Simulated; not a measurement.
# GaP (F-43m) under biaxial strain in the (001) plane, part 2 of 3

Wanted: the shifts of the zone-centre modes of GaP (F-43m) with strain.

DFT LDA, scalar-relativistic, plane waves, PAW; PAW set soft_1.

So far, gap on the k-mesh (eV): step 2 (bringing the structure to rest) 1.43; step 3 (tight relaxation) 1.39.

### Step 4. Zone-centre response at rest

The modes at rest are the reference of the series, and the response to a field gives the dielectric tensor and the Born charges.

Input file input.yaml:

```yaml
crystal:
  lattice:
    - [0.0, 2.6957057116, 2.6957057116]
    - [2.6957057116, 0.0, 2.6957057116]
    - [2.6957057116, 2.6957057116, 0.0]
  atoms:
    - { symbol: P, position: [0.75, 0.75, 0.75] }
    - { symbol: Ga, position: [0.0, 0.0, 0.0] }
kpoints:
  mp_grid: { grid: [12, 12, 12] }
hamiltonian:
  xc: lda
  pseudopotentials: { kind: paw, paw: { folder: soft_1 }, xc_functional: pbe }
scf:
  occupations: { method: fixed }
output:
  eigenvalues: true
phonons:
  method: dfpt
  dielectric: true
  rigid_motions: translations
```

Launch:

```bash
dft run input.yaml --threads 4 --pin off --max-ram 10240MiB --backend cpu --events-out ev --progress --plain --runs-dir out
```

Numbers of over 12 decimals in the logs are rounded to 6 here.

Output:

```text
[...]
Crystal: 2 atoms, lattice volume = 39.178 Å³
Basis set: ecut = 420 eV, 749 PW (Γ), exchange–correlation on 54×54×54 points (8 copies of the dense FFT grid, shifted against one another)
Bands: 13, of which v1, the nominal top of the filled ones, is band 9 counted from 1 (8 counted from 0)
Symmetry: 24 space group operations
k-points: 280 of 1728 (irreducible under 4 space group operations, time reversal used)
[...]
SCF iter   1: F=—  HF=-4433.967841 eV  |F-HF|=—  |Δ(HF+E_count)|=         —  Δρ=4.49e-2  dr2=6.65e-1  ethr=3.10e-3  ⟨swp⟩=5.0  Hψ=19667  notcnv=0  defer=522
[...]
SCF iter   8: F=-4433.772763 eV  HF=-4433.772763 eV  |F-HF|=1.36e-11  |Δ(HF+E_count)|=  4.30e-10  Δρ=2.47e-7  dr2=1.10e-11  ethr=1.00e-12  ⟨swp⟩=8.1  Hψ=28397  notcnv=0
SCF 1 converged in 8 iterations: F = -4433.772763 eV  dr2 = 1.10e-11
[...]
NSCF: frozen V_eff on 1 k-points
DFPT response loops at Γ: preconditioner auto → none (the input reference at scf.mixing.eps_inf says where Resta's filter doesn't serve); β = 0.50; Broyden in place of MSR1
── the response to a field inside a basis, on 12×12×12 k-points: an SCF that follows is theirs, and a resumed run solves both again ──
Bands: 10, of which v1, the nominal top of the filled ones, is band 9 counted from 1 (8 counted from 0)
k-points: 182 of 1728 (irreducible under 6 space group operations, time reversal used)
[...]
Eigensolver: Dense (182 Hₖ)
SCF iter   1: F=—  HF=-4433.772025 eV  |F-HF|=—  |Δ(HF+E_count)|=         —  Δρ=1.31e-4  dr2=2.47e-6  ethr=1.00e-1
[...]
SCF iter   4: F=-4433.772024 eV  HF=-4433.772024 eV  |F-HF|=2.35e-9  |Δ(HF+E_count)|=   2.91e-7  Δρ=3.20e-6  dr2=3.01e-9  ethr=1.26e-9
SCF 1 converged in 4 iterations: F = -4433.772024 eV  dr2 = 3.01e-9
[...]
WARN: field response: ε∞ stands inside a basis, on 12×12×12 points; the force constants stand on the 12×12×12 k-mesh, whose period is 13.02 times the interband length at k = (0.0000, 0.0000, 0.0000), direct gap 1.881 eV, under 14: take them and everything formed from them as unconverged, and compare with a denser kpoints.mp_grid
SCF converged after 8 iterations
Free energy (F): -4433.772763 eV
[...]
Internal energy: -4433.772763 eV  (E = F + TS)
E sigma→0 (E₀):  -4433.772763 eV
Fermi energy:    7.244811 eV
[...]
--- Band table (eV; the first three rows and the last of 280) ---
  k-point 0: bands = [... 5 lower, -5.5231, 7.2448, 7.2448, 7.2448, 9.1254, 11.0239, 11.0239, 11.0239]
  k-point 1: bands = [... 5 lower, -5.4285, 6.3154, 7.1261, 7.1261, 9.6037, 11.2029, 11.2029, 11.2439]
  k-point 2: bands = [... 5 lower, -5.1513, 4.7783, 6.8485, 6.8485, 9.6353, 11.5983, 11.5983, 12.2492]
  k-point 279: bands = [... 5 lower, -2.2624, 0.4614, 3.4679, 3.6110, 11.8446, 12.1506, 13.2433, 13.3031]
--- Phonons (Γ-DFPT): 2 representative perturbations + reference, on 280 of 1728 k-points (Σ response iterations 6) ---
  k mesh reduced under 4 symmetry operations, with k and −k counted as one. Each operation leaves every solved perturbation unchanged. A smaller set is not considered because the run solves the response to a homogeneous field
  ASR residual: 1.025e-4 → 0.000e0 eV/Å²; symmetrization residual: 1.731e-6 eV/Å²
  ASR residual per site (eV/Å²): 1.03e-4 9.81e-5
  Γ frequencies (cm⁻¹): 0.00 0.00 0.00 364.97 364.97 364.97
  ε∞ (high-frequency dielectric tensor):
       10.636116    -0.000000    -0.000000
       -0.000000    10.636116     0.000000
       -0.000000     0.000000    10.636116
  ε⁰ (static dielectric tensor: ions relaxed, cell fixed):
       12.477553    -0.000000    -0.000000
       -0.000000    12.477553     0.000000
       -0.000000     0.000000    12.477553
  ε⁰ − ε∞ (ionic part):
        1.841437     0.000000     0.000000
        0.000000     1.841437     0.000000
        0.000000     0.000000     1.841437
  softest optical mode at Γ: 364.97 cm⁻¹; the repairs (sum rule, projections) moved no ω² at Γ by more than (1.00 cm⁻¹)²
  Born effective charges Z* (e; rows j = field, columns β = displacement):
    site 0:
        -2.04659    0.00000   -0.00000
        -0.00000   -2.04659   -0.00000
        -0.00000   -0.00000   -2.04659
    site 1:
         2.04659   -0.00000    0.00000
         0.00000    2.04659    0.00000
         0.00000    0.00000    2.04659
  Z* charge neutrality: 7.975e-5 e pre-enforcement
  solved inside a basis spanned on kpoints, on 12×12×12 k-points, its susceptibility summed on 16×16×16: ε∞ is read to err by 3.0e-2, Z* by 1.4e-2 e (field_mesh: kpoints solves on kpoints); Z* is corrected for what the basis lacks
  optical modes at Γ without the LO–TO term, one row a degenerate level:
      ω (cm⁻¹)  modes    IR ((D/Å)²/amu)
        364.97      3            13.5173
  optical modes at Γ + LO–TO along q̂ = [1.0000, 0.0000, 0.0000]:
      ω (cm⁻¹)  modes    IR ((D/Å)²/amu)
        364.97      2             9.0115
        395.31      1             4.5058
  optical modes at Γ + LO–TO along q̂ = [0.0000, 1.0000, 0.0000]:
      ω (cm⁻¹)  modes    IR ((D/Å)²/amu)
        364.97      2             9.0115
        395.31      1             4.5058
  optical modes at Γ + LO–TO along q̂ = [0.0000, 0.0000, 1.0000]:
      ω (cm⁻¹)  modes    IR ((D/Å)²/amu)
        364.97      2             9.0115
        395.31      1             4.5058
```

Elapsed: 17 s, on 4 threads of Intel Xeon 6975P-C (Granite Rapids), shared host; peak memory 0.85 GiB.

Numbers from this step:

```yaml
sum_rule_residual_before_enforcement: 1.03e-4 eV/Å²
miss_of_the_charge_sum_rule: 7.98e-5 e
estimated_error_of_the_dielectric_tensor: 0.03008
estimated_error_of_the_born_charges: 0.01355 e
point_group: -43m
highest_optical_mode_at_the_zone_centre_no_lo_to_term: 365.0 cm⁻¹
lowest_optical_zone_centre_mode: 365.0 cm⁻¹
mean_high_frequency_dielectric_constant: 10.64
largest_born_charge_third_of_the_trace: -2.047 e
mean_static_dielectric_constant: 12.48
top_of_the_zone_centre_spectrum_with_the_field: 395.3 cm⁻¹
```

Without the LO-TO term. Patterns of degenerate modes are one choice out of their space. Modes at Γ, with each element's share of the kinetic energy:

| mode | frequency (cm⁻¹) | symmetry | P % | Ga % |
| --- | --- | --- | --- | --- |
| 1 | 0.0 | acoustic | 31 | 69 |
| 2 | 0.0 | acoustic | 31 | 69 |
| 3 | 0.0 | acoustic | 31 | 69 |
| 4 | 365.0 | T2 | 69 | 31 |
| 5 | 365.0 | T2 | 69 | 31 |
| 6 | 365.0 | T2 | 69 | 31 |

Displacements in mode 4 (365.0 cm⁻¹), the largest set to 1:
```
P1   0.00  1.00  0.00
Ga2  0.00 -0.44  0.00
```

Optical modes at the zone centre, without and with the macroscopic field of the longitudinal modes; each column is sorted by frequency, so a row need not hold one and the same mode. Modes with and without the field, by row:

| rank among optical modes | no field (cm⁻¹) | q along (1, 0, 0) (cm⁻¹) |
| --- | --- | --- |
| 1 | 365 | 365 |
| 2 | 365 | 365 |
| 3 | 365 | 395.3 |

Born charge (rows field, columns displacement) (e), principal values of the symmetric part by kind of site:

| atom | atoms with these values | low | middle | high | mean |
| --- | --- | --- | --- | --- | --- |
| P1 | 1 | -2.05 | -2.05 | -2.05 | -2.05 |
| Ga2 | 1 | 2.05 | 2.05 | 2.05 | 2.05 |

In full for P1:

```
-2.05  0.00  0.00
 0.00 -2.05  0.00
 0.00  0.00 -2.05
```

High-frequency dielectric tensor:

```
10.64  0.00  0.00
 0.00 10.64  0.00
 0.00  0.00 10.64
```

Static dielectric tensor (ions relaxed, fixed cell):

```
12.48  0.00  0.00
 0.00 12.48  0.00
 0.00  0.00 12.48
```

Transverse modes. Lines of the infrared spectrum (strongest = 100):

| position (cm⁻¹) | label | relative intensity |
| --- | --- | --- |
| 365 | T2 | 100 |

Before it was imposed, the acoustic sum rule was missed by 1.0e-4 eV/Å² and the charge sum rule by 8.0e-5 e. Small misses are needed for a sound result but don't prove that mesh and cutoff are converged. The lowest optical mode is real, 365 cm⁻¹.

The log warns of the k mesh: “the force constants stand on the 12×12×12 k-mesh, whose period is 13.02 times the interband length at k = (0.0000, 0.0000, 0.0000), direct gap 1.881 eV, under 14: take them and everything formed from them as unconverged”. So the frequencies of this run count as unconverged too.

### Step 5. Relaxation of a member: biaxial strain of +4 % in the (001) plane

The cell takes a biaxial strain of +4 % in the (001) plane. The strained lengths are held, while the rest of the cell and the atoms relax.

input.yaml, the sections that differ from step 4:

```yaml
crystal:
  lattice:
    - [0.0, 2.80353394, 2.6214829937]
    - [2.80353394, 0.0, 2.6214829937]
    - [2.80353394, 2.80353394, 0.0]
  atoms:
    - { symbol: P, position: [0.75, 0.75, 0.75] }
    - { symbol: Ga, position: [0.0, 0.0, 0.0] }
  conventional_axes: [[-1, 1, 1], [1, -1, 1], [1, 1, -1]]
scf:
  occupations: { method: gaussian, width: 0.02 }
output:
  forces: true
  stress: true
  eigenvalues: true
relax:
  adjacent_minimum: "off"
  f_tol: 0.001
  max_steps: 60
  cell: { stress_tol: 0.01, fix: [a, b, gamma] }
# kpoints, hamiltonian: as in step 4
# phonons: removed
```

Output:

```text
[...]
Crystal: 2 atoms, lattice volume = 41.209 Å³
Basis set: ecut = 420 eV, 821 PW (Γ)
Bands: 13, of which v1, the nominal top of the filled ones, is band 9 counted from 1 (8 counted from 0)
Symmetry: 8 space group operations
[...]
k-points: 163 of 1728 (time reversal used)
[...]
k-point 162: bands = [... 5 lower, -2.5398, 0.2654, 3.7164, 3.7164, 7.9258, 7.9405, 17.0584, 17.0584]
--- Relaxed structure (3 steps of the walk, 3 accepted, 1 SCFs on fresh bases) ---
[...]
cell:  # Å, volume = 40.8064 Å³
    - [7.102625222290164e-19, 2.80353394, 2.595893]
    - [2.80353394, 0, 2.595893]
    - [2.80353394, 2.80353394, 7.59587261166465e-19]
  atoms:
    - { symbol: P, position: [0.75, 0.75, 0.750000] }
    - { symbol: Ga, position: [0, 0, 0] }
[key lines of the parts left out:]
SCF converged after 7 iterations
Free energy (F): -4433.719527 eV
Fermi energy:    7.357298 eV
P = ⅓ Tr σ = -3.4595 GPa (-34.595 kbar)
```

Wall time 7.7 s (4 threads); peak memory 0.51 GiB.

Step by step:

| step | energy less that of the first step (eV) | largest force component (eV/Å) | pressure (GPa) | volume (Å³) |
| --- | --- | --- | --- | --- |
| 1 | 0.0000 | 0.0000 | -4.14 | 41.21 |
| 2 | -0.0013 | 0.0000 | -3.63 | 40.90 |
| 3 | -0.0014 | 0.0000 | -3.46 | 40.81 |
| 4* | -0.0013 | 0.0000 | -3.46 | 40.81 |

Relaxation steps marked * repeat the geometry before them on a plane-wave basis chosen anew for their cell, so energy and pressure can jump there.

The run keeps the 8 symmetry operations that it works with, so distortions that break them were not tested.

| conventional cell, symmetrised | before | after | change |
| --- | --- | --- | --- |
| a (Å) | 3.965 | 3.965 | -0.0 % |
| b (Å) | 3.965 | 3.965 | -0.0 % |
| c (Å) | 5.243 | 5.192 | -1.0 % |
| volume (Å³/atom) | 20.60 | 20.40 | -1.0 % |

The relaxed structure:

```cif
data_structure
_symmetry_space_group_name_H-M 'P 1'
_symmetry_Int_Tables_number 1
_cell_length_a 3.8208
_cell_length_b 3.8208
_cell_length_c 3.9648
_cell_angle_alpha 58.745
_cell_angle_beta 58.745
_cell_angle_gamma 62.510
_cell_volume 40.81
loop_
_atom_site_label
_atom_site_type_symbol
_atom_site_fract_x
_atom_site_fract_y
_atom_site_fract_z
_atom_site_occupancy
P1 P 0.75000 0.75000 0.75000 1
Ga2 Ga 0.00000 0.00000 0.00000 1
```

This step gave:

* pressure: -3.460 GPa
* gap on the k-mesh: 0.7549 eV
* volume per atom: 20.40 Å³

The forces vanish by symmetry.

The cell shrank by 1.0 % in volume.

### Step 6. Modes of this member: biaxial strain of +4 % in the (001) plane

The zone-centre modes follow for biaxial strain of +4 % in the (001) plane, with the response to a field.

input.yaml, the sections that differ from step 5:

```yaml
crystal:
  lattice:
    - [0.0, 2.80353394, 2.5958930895]
    - [2.80353394, 0.0, 2.5958930895]
    - [2.80353394, 2.80353394, 0.0]
  atoms:
    - { symbol: P, position: [0.75, 0.75, 0.75] }
    - { symbol: Ga, position: [0.0, 0.0, 0.0] }
scf:
  occupations: { method: fixed }
output:
  eigenvalues: true
phonons:
  method: dfpt
  dielectric: true
  rigid_motions: translations
# kpoints, hamiltonian: as in step 5
# relax: removed
```

Output:

```text
[...]
Crystal: 2 atoms, lattice volume = 40.806 Å³
Basis set: ecut = 420 eV, 821 PW (Γ), exchange–correlation on 54×54×54 points (8 copies of the dense FFT grid, shifted against one another)
Bands: 13, of which v1, the nominal top of the filled ones, is band 9 counted from 1 (8 counted from 0)
Symmetry: 8 space group operations
k-points: 868 of 1728 (irreducible under 1 space group operation, time reversal used)
[...]
SCF iter   1: F=—  HF=-4433.900523 eV  |F-HF|=—  |Δ(HF+E_count)|=         —  Δρ=4.31e-2  dr2=6.27e-1  ethr=3.10e-3  ⟨swp⟩=5.0  Hψ=60820  notcnv=0  defer=1706
[...]
SCF iter   8: F=-4433.719528 eV  HF=-4433.719528 eV  |F-HF|=9.09e-12  |Δ(HF+E_count)|=  3.44e-10  Δρ=2.20e-7  dr2=8.45e-12  ethr=1.00e-12  ⟨swp⟩=8.1  Hψ=88463  notcnv=0
SCF 1 converged in 8 iterations: F = -4433.719528 eV  dr2 = 8.45e-12
[...]
Bands: 10, of which v1, the nominal top of the filled ones, is band 9 counted from 1 (8 counted from 0)
k-points: 735
[...]
Eigensolver: Dense (735 Hₖ)
SCF iter   1: F=—  HF=-4433.719078 eV  |F-HF|=—  |Δ(HF+E_count)|=         —  Δρ=1.24e-4  dr2=2.38e-6  ethr=1.00e-1
[...]
SCF iter   4: F=-4433.719077 eV  HF=-4433.719077 eV  |F-HF|=3.19e-9  |Δ(HF+E_count)|=   2.64e-7  Δρ=3.24e-6  dr2=3.74e-9  ethr=1.10e-9
SCF 1 converged in 4 iterations: F = -4433.719077 eV  dr2 = 3.74e-9
[...]
SCF converged after 8 iterations
Free energy (F): -4433.719528 eV
[...]
Internal energy: -4433.719528 eV  (E = F + TS)
E sigma→0 (E₀):  -4433.719528 eV
Fermi energy:    6.980025 eV
[...]
--- Band table (eV; the first three rows and the last of 868) ---
  k-point 0: bands = [... 5 lower, -5.7190, 6.5979, 6.5979, 6.9800, 8.2300, 10.4421, 10.6144, 10.6144]
  k-point 1: bands = [... 5 lower, -5.6294, 5.7592, 6.4725, 6.7785, 8.7836, 10.5248, 10.7735, 10.8612]
  k-point 2: bands = [... 5 lower, -5.3664, 4.2884, 6.1763, 6.5411, 8.9106, 10.9718, 11.0945, 11.6882]
  k-point 867: bands = [... 5 lower, -3.6604, 0.0714, 5.3208, 5.9056, 8.0962, 11.0793, 11.7788, 14.8269]
[...]
k mesh reduced under 1 symmetry operation, with k and −k counted as one. Each operation leaves every solved perturbation unchanged. A smaller set is not considered because the run solves the response to a homogeneous field
  ASR residual: 1.472e-4 → 0.000e0 eV/Å²; symmetrization residual: 3.211e-6 eV/Å²
  ASR residual per site (eV/Å²): 7.51e-5 1.47e-4
  Γ frequencies (cm⁻¹): 0.00 0.00 0.00 343.59 344.58 344.58
  ε∞ (high-frequency dielectric tensor):
       11.464417    -0.000000    -0.000000
       -0.000000    11.464417     0.000000
       -0.000000     0.000000    10.753649
  ε⁰ (static dielectric tensor: ions relaxed, cell fixed):
       13.869723    -0.000000    -0.000000
       -0.000000    13.869723     0.000000
       -0.000000     0.000000    12.469168
  ε⁰ − ε∞ (ionic part):
        2.405305    -0.000000    -0.000000
       -0.000000     2.405305     0.000000
       -0.000000     0.000000     1.715519
[...]
Born effective charges Z* (e; rows j = field, columns β = displacement):
    site 0:
        -2.25377    0.00000    0.00000
         0.00000   -2.25377   -0.00000
        -0.00000   -0.00000   -1.89787
    site 1:
         2.25377    0.00000   -0.00000
         0.00000    2.25377    0.00000
         0.00000    0.00000    1.89787
  Z* charge neutrality: 2.568e-4 e pre-enforcement
  solved inside a basis spanned on kpoints, on 14×14×14 k-points transformed towards the longest dipole: ε∞ is read to err by 3.2e-2, Z* by 1.4e-2 e (field_mesh: kpoints solves on kpoints); Z* is corrected for what the basis lacks
  optical modes at Γ without the LO–TO term, one row a degenerate level:
      ω (cm⁻¹)  modes    IR ((D/Å)²/amu)
        343.59      1             3.8747
        344.58      2            10.9285
  optical modes at Γ + LO–TO along q̂ = [1.0000, 0.0000, 0.0000]:
      ω (cm⁻¹)  modes    IR ((D/Å)²/amu)
        343.59      1             3.8747
        344.58      1             5.4642
        379.01      1             5.4642
  optical modes at Γ + LO–TO along q̂ = [0.0000, 1.0000, 0.0000]:
      ω (cm⁻¹)  modes    IR ((D/Å)²/amu)
        343.59      1             3.8747
        344.58      1             5.4642
        379.01      1             5.4642
  optical modes at Γ + LO–TO along q̂ = [0.0000, 0.0000, 1.0000]:
      ω (cm⁻¹)  modes    IR ((D/Å)²/amu)
        344.58      2            10.9285
        369.98      1             3.8747
```

Elapsed: 61 s, on 4 threads; peak memory 2 GiB.

This step gave:

| Item | Value |
| --- | --- |
| sum-rule residual before enforcement | 1.47e-4 eV/Å² |
| miss of the charge sum rule | 2.57e-4 e |
| estimated error of the dielectric tensor | 0.03177 |
| estimated error of the Born charges | 0.01361 e |
| point group | -42m |
| highest optical mode at the zone centre (no LO-TO term) | 344.6 cm⁻¹ |
| lowest optical zone-centre mode | 343.6 cm⁻¹ |
| mean high-frequency dielectric constant | 11.23 |
| largest Born charge (third of the trace) | -2.135 e |
| mean static dielectric constant | 13.40 |
| top of the zone-centre spectrum with the field | 379.0 cm⁻¹ |

Without the LO-TO term. Patterns of degenerate modes are one choice out of their space. Modes at Γ, with each element's share of the kinetic energy:

| mode | frequency (cm⁻¹) | symmetry | P % | Ga % |
| --- | --- | --- | --- | --- |
| 1 | 0.0 | acoustic | 31 | 69 |
| 2 | 0.0 | acoustic | 31 | 69 |
| 3 | 0.0 | acoustic | 31 | 69 |
| 4 | 343.6 | B2 | 69 | 31 |
| 5 | 344.6 | E | 69 | 31 |
| 6 | 344.6 | E | 69 | 31 |

Transverse modes. Infrared lines, with heights relative to the strongest:

| position (cm⁻¹) | relative intensity |
| --- | --- |
| 344 | 35 |
| 345 | 100 |

Without the LO-TO term the lowest optical mode is real, 344 cm⁻¹, and the highest lies at 344.6 cm⁻¹.

The log warns of the k mesh: “the force constants stand on the 12×12×12 k-mesh, whose period is 11.80 times the interband length at k = (0.0000, 0.0000, 0.0000), direct gap 1.250 eV, under 14: take them and everything formed from them as unconverged”. So the frequencies of this run count as unconverged too.

(Part 2 of 3 ends here.)

[Logs are printed without paths, hosts, clocks, repeated set-up lines and the standing remarks that a program may print on its own settings, such as how far it seeks lower states.]

[Hosts, paths, dates, database ids (printed as entryN), source tags and the programs' standing remarks are cut or masked in the printed files.]
